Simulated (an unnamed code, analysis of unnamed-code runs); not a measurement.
**BeH2 (Ibam): the host for defect calculations**

Aim: the runs on the perfect crystal BeH2 (Ibam) that a defect calculation needs first.

Method: plane-wave PAW DFT, LDA; relaxation of the host's cell and atoms, in the first sound run; inputs show where later runs differ, in the unnamed code.

This is a report of a sequence of runs, with most program output left out.

## 1. The structure

The structure is orthorhombic, space group Ibam (No. 72). Conventional cell: a = 4.102 Å, b = 8.961 Å, c = 7.636 Å, α = 90.00°, β = 90.00°, γ = 90.00°. Nearest to Be lie 4 H at 1.43 Å. H has 2 Be at 1.43 Å nearest. Nearest to H lie 2 Be at 1.43 Å. Farther neighbours are not listed.

## 2. Host cell relaxation

Cell and atoms are relaxed together, until forces and stress fall under their thresholds.

cell/input.yaml reads:

```yaml
crystal:
  lattice:
    - [-2.0508216, 4.480258, 3.8179129]
    - [2.0508216, -4.480258, 3.8179129]
    - [2.0508216, 4.480258, -3.8179129]
  atoms:
    - { symbol: Be, position: [0.25, 0.75, 0.5] }
    - { symbol: Be, position: [0.75, 0.25, 0.5] }
    - { symbol: Be, position: [0.16863063, 0.62182736, 0.79045798] }
    - { symbol: Be, position: [0.66863062, 0.87817264, 0.54680327] }
    - { symbol: Be, position: [0.33136937, 0.12182736, 0.45319673] }
    - { symbol: Be, position: [0.83136938, 0.37817264, 0.20954202] }
    - { symbol: H, position: [0.56318209, 0.37686836, 0.63663296] }
    - { symbol: H, position: [0.2597646, 0.07345087, 0.63663296] }
    - { symbol: H, position: [0.7597646, 0.12313164, 0.18631373] }
    - { symbol: H, position: [0.93681791, 0.57345087, 0.81368627] }
    - { symbol: H, position: [0.68851873, 0.2244509, 0.91296963] }
    - { symbol: H, position: [0.18851873, 0.2755491, 0.46406783] }
    - { symbol: H, position: [0.31148127, 0.7755491, 0.08703037] }
    - { symbol: H, position: [0.81148127, 0.7244509, 0.53593217] }
    - { symbol: H, position: [0.06318209, 0.42654913, 0.18631373] }
    - { symbol: H, position: [0.2402354, 0.87686836, 0.81368627] }
    - { symbol: H, position: [0.7402354, 0.92654913, 0.36336704] }
    - { symbol: H, position: [0.43681791, 0.62313164, 0.36336704] }
basis:
  ecutwfc: 420
  xc_grid: 2
hamiltonian:
  xc: lda
kpoints:
  mp_grid: { grid: [8, 8, 8] }
scf:
  occupations: { method: fixed }
  max_iter: 100
relax:
  f_tol: 0.005
  max_steps: 60
  cell: {}
output:
  forces: true
  stress: true
checkpoint:
  write: "../cell.run"
  compress: false
  write_wavefunctions: false
  write_every: 100000
```

The run is started by

```sh
> dft run input.yaml --threads 4 --pin off --max-ram 7536MiB --backend cpu --events-out ev --progress --plain --runs-dir out
```

Run time: 16 s. Hardware: 4 threads of Intel Xeon Platinum 8488C (Sapphire Rapids), shared host; peak memory 0.75 GiB.

Relaxation path:

```
step  energy less that of the first step (eV)  largest force component (eV/Å)  pressure (GPa)  volume (Å³)
   1                                   0.0000                          0.1039           -1.82       140.32
   2                                  -0.1349                          0.0624           -0.63       130.93
   3                                  -0.1647                          0.0321            0.44       124.52
   4                                  -0.1655                          0.0093            0.04       125.98
   5                                  -0.1656                          0.0028            0.01       125.96
   6                                  -0.1550                          0.0030           -0.08       125.96
   7                                  -0.1555                          0.0006            0.00       125.60
  8*                                  -0.1551                          0.0006            0.00       125.60
```

Relaxation steps marked * repeat the geometry before them on a plane-wave basis chosen anew for their cell, so energy and pressure can jump there. The log counts 2 steps on a newly chosen plane-wave basis, not all of them marked here; energy and pressure can jump at such steps.

The run keeps the 8 symmetry operations that it works with, so distortions that break them were not tested.

```
conventional cell, symmetrised  before  after   change
                         a (Å)   4.102  3.914   -4.6 %
                         b (Å)   8.961  8.634   -3.6 %
                         c (Å)   7.636  7.433   -2.7 %
              volume (Å³/atom)    7.80   6.98  -10.5 %
```

The atoms that moved most (Å, as changes of fractional coordinates times the final cell):

```
atom      dx      dy      dz  length
 H11   0.076  -0.090   0.000   0.118
 H14   0.076   0.090   0.000   0.118
 H13  -0.076   0.090   0.000   0.118
 H12  -0.076  -0.090   0.000   0.118
 H16   0.085   0.009   0.023   0.089
  H8   0.085  -0.009  -0.023   0.089
  H7   0.085  -0.009   0.023   0.089
 H18  -0.085   0.009  -0.023   0.089
```

This step gave:

* pressure: -0.004698 GPa

The relaxation ends with a largest force component of 6.4e-4 eV/Å and a pressure of 0.00 GPa.

## 3. Primitive cell on a dense mesh

A dense mesh gives the host's converged energy, against which the supercell's sampling is tested.

This step: plane-wave PAW DFT, LDA; single point of the host's primitive cell on a dense mesh (unnamed code).

dense/input.yaml reads:

```yaml
crystal:
  lattice:
    - [-1.9570639052, 4.3172071268, 3.7162898592]
    - [1.9570639052, -4.3172071268, 3.7162898592]
    - [1.9570639052, 4.3172071268, -3.7162898592]
  atoms:
    - { symbol: Be, position: [0.25, 0.75, 0.5] }
    - { symbol: Be, position: [0.75, 0.25, 0.5] }
    - { symbol: Be, position: [0.1681360718, 0.6207769034, 0.7889129752] }
    - { symbol: Be, position: [0.6681360718, 0.8792230966, 0.5473591684] }
    - { symbol: Be, position: [0.3318639282, 0.1207769034, 0.4526408316] }
    - { symbol: Be, position: [0.8318639282, 0.3792230966, 0.2110870248] }
    - { symbol: H, position: [0.5652238934, 0.4017091024, 0.6573553368] }
    - { symbol: H, position: [0.2556462344, 0.0921314433, 0.6573553368] }
    - { symbol: H, position: [0.7556462344, 0.0982908976, 0.163514791] }
    - { symbol: H, position: [0.9347761066, 0.5921314433, 0.836485209] }
    - { symbol: H, position: [0.6780760713, 0.2438064125, 0.9218824838] }
    - { symbol: H, position: [0.1780760713, 0.2561935875, 0.4342696589] }
    - { symbol: H, position: [0.3219239287, 0.7561935875, 0.0781175162] }
    - { symbol: H, position: [0.8219239287, 0.7438064125, 0.5657303411] }
    - { symbol: H, position: [0.0652238934, 0.4078685567, 0.163514791] }
    - { symbol: H, position: [0.2443537656, 0.9017091024, 0.836485209] }
    - { symbol: H, position: [0.7443537656, 0.9078685567, 0.3426446632] }
    - { symbol: H, position: [0.4347761066, 0.5982908976, 0.3426446632] }
basis:
  ecutwfc: 420
  xc_grid: 2
hamiltonian:
  xc: lda
kpoints:
  mp_grid: { grid: [8, 8, 8] }
scf:
  occupations: { method: fermi_dirac, width: 0.01 }
  max_iter: 80
```

Elapsed: 2 s, on 4 threads; peak memory 0.63 GiB; 7.6 s of CPU time.

## 4. Self-consistent run

This step: plane-wave PAW DFT, LDA; single point of the defect-free supercell, a test of its k-points (unnamed code).

System of this step: BeH2 (Ibam). The cell holds 72 atoms: 24 Be and 48 H. Cell: a = 11.393 Å, b = 8.400 Å, c = 9.480 Å, α = 78.9°, β = 46.3°, γ = 54.7°.

pristine.sampling/input.yaml reads:

```yaml
crystal:
  lattice:
    - [0.0, 8.6344142537, 7.4325797183]
    - [3.9141278103, 0.0, 7.4325797183]
    - [3.9141278103, 8.6344142537, 0.0]
  atoms:
    - { symbol: Be, position: [0.125, 0.625, 0.375] }
    - { symbol: Be, position: [0.375, 0.875, 0.625] }
    - { symbol: Be, position: [0.625, 0.125, 0.875] }
    - { symbol: Be, position: [0.875, 0.375, 0.125] }
    - { symbol: Be, position: [0.125, 0.625, 0.875] }
    - { symbol: Be, position: [0.375, 0.875, 0.125] }
    - { symbol: Be, position: [0.625, 0.125, 0.375] }
    - { symbol: Be, position: [0.875, 0.375, 0.625] }
[... 60 atom lines left out ...]
    - { symbol: H, position: [0.0908481897, 0.2543629808, -0.0012832536] }
    - { symbol: H, position: [0.3408481897, 0.5043629808, 0.2487167464] }
    - { symbol: H, position: [0.5908481897, 0.7543629808, 0.4987167464] }
    - { symbol: H, position: [0.8408481897, 0.0043629808, 0.7487167464] }
basis:
  ecutwfc: 420
  xc_grid: 2
hamiltonian:
  xc: lda
kpoints:
  mp_grid: { grid: [1, 1, 1] }
scf:
  occupations: { method: fermi_dirac, width: 0.01 }
  max_iter: 80
```

Wall time 0.86 s (4 threads); peak memory 0.55 GiB; 2.7 s of CPU time.

This step gave:

| Item | Value |
| --- | --- |
| energy over dense mesh | 0.01946 eV/atom |

## 5. Defect free supercell relaxed from its symmetric sites

This cell, the one that will hold the defects, is built from the relaxed host. Its coarser k-points can move the atoms a little, so it is relaxed from the symmetric sites, as the reference for the test of stability.

This step: plane-wave PAW DFT, LDA; relaxation of the defect-free supercell from its symmetric sites (unnamed code).

pristine.symmetric/input.yaml, as its differences from pristine.sampling/input.yaml of step 4:

```diff
@@ -88 +88,12 @@
   max_iter: 80
+output:
+  forces: true
+relax:
+  f_tol: 0.01
+  max_steps: 60
+  escape_saddle: false
+checkpoint:
+  write: "../pristine.symmetric.run"
+  compress: false
+  write_wavefunctions: false
+  write_every: 100000
```

Run time: 2.9 s. Hardware: 4 threads; peak memory 0.6 GiB.

The steps of the relaxation:

```
step  energy less that of the first step (eV)  largest force component (eV/Å)
   1                                   0.0000                          0.2067
   2                                  -0.0426                          0.0941
   3                                  -0.0520                          0.0082
   4                                  -0.0520                          0.0082
```

The run keeps the 32 symmetry operations that it works with, so distortions that break them were not tested.

The atoms that moved most (Å):

```
atom      dx      dy     dz  length
Be10  -0.027  -0.002  0.000   0.027
Be19  -0.027   0.002  0.000   0.027
Be20  -0.027   0.002  0.000   0.027
Be11  -0.027  -0.002  0.000   0.027
 Be9  -0.027  -0.002  0.000   0.027
Be17  -0.027   0.002  0.000   0.027
Be24   0.027   0.002  0.000   0.027
Be23   0.027   0.002  0.000   0.027
```

The relaxation ends 0.7 meV an atom lower, with a largest force component of 0.0082 eV/Å.

## 6. Defect free supercell relaxed from displaced atoms

This step: plane-wave PAW DFT, LDA; relaxation of the defect-free supercell from random displacements, a test of the host's stability (unnamed code).

pristine.rattled/input.yaml, as its differences from pristine.symmetric/input.yaml of step 5:

```diff
@@ -92,6 +92,6 @@
   f_tol: 0.01
-  max_steps: 60
-  escape_saddle: false
+  max_steps: 120
+  random_displacement: { amplitude: 0.08, seed: 57 }
 checkpoint:
-  write: "../pristine.symmetric.run"
+  write: "../pristine.rattled.run"
   compress: false
```

Run time: 3.9 s. Hardware: 4 threads; peak memory 0.58 GiB.

The steps of the relaxation:

```
step  energy less that of the first step (eV)  largest force component (eV/Å)
   1                                   0.0000                          1.8843
   2                                  -1.7163                          0.8595
   3                                  -2.0570                          0.0166
   4                                  -2.0570                          0.0166
   5                                  -2.0584                          0.0019
```

The atoms that moved most (Å, from the sites as typed, ahead of the random displacement, the mean shift of all atoms taken out):

```
atom      dx      dy      dz  length
Be12  -0.028  -0.003   0.000   0.028
Be17  -0.028   0.003   0.001   0.028
Be15   0.028  -0.003  -0.002   0.028
Be24   0.028   0.003   0.000   0.028
Be16   0.028  -0.004  -0.001   0.028
Be20  -0.028   0.003   0.001   0.028
Be22   0.028   0.003  -0.001   0.028
Be10  -0.028  -0.003   0.000   0.028
```

The relaxation ends 29 meV an atom lower than the displaced start, with a largest force component of 0.0019 eV/Å.

## 7. Results

- primitive cell vectors, lengths: 6.023, 6.023, 6.023 Å
- supercell relaxed in its symmetry less the displaced and relaxed one: 0.000 eV
- energy an atom at the zone centre alone less that on the dense mesh: 0.019 eV

In words: Step 2: The cell shrank by 10.5 % in volume. Step 2: From the first step to the last the energy fell by 0.155 eV, across changes of basis, and the largest move was 0.12 Å (H11 and 3 other atoms alike). Step 6: The energy fell by 2.058 eV from the randomly displaced start; against the sites as typed, Be12 ends farthest off, by 0.03 Å, once the mean shift is taken out. The displaced cell ends within 0.01 eV of the symmetric one relaxed in its symmetry, so no lower structure shows in this supercell. All at zero temperature.

[Logs are printed without paths, hosts, clocks, repeated set-up lines and the standing remarks that a program may print on its own settings, such as how far it seeks lower states.]

[Hosts, paths, dates, database ids (printed as entryN), source tags and the programs' standing remarks are cut or masked in the printed files.]

[Runs of the host that timed out are not shown.]

[For some hosts the program warned that the k-mesh of the response run may be too coarse for force constants and the static dielectric constant; such warnings are not always shown.]
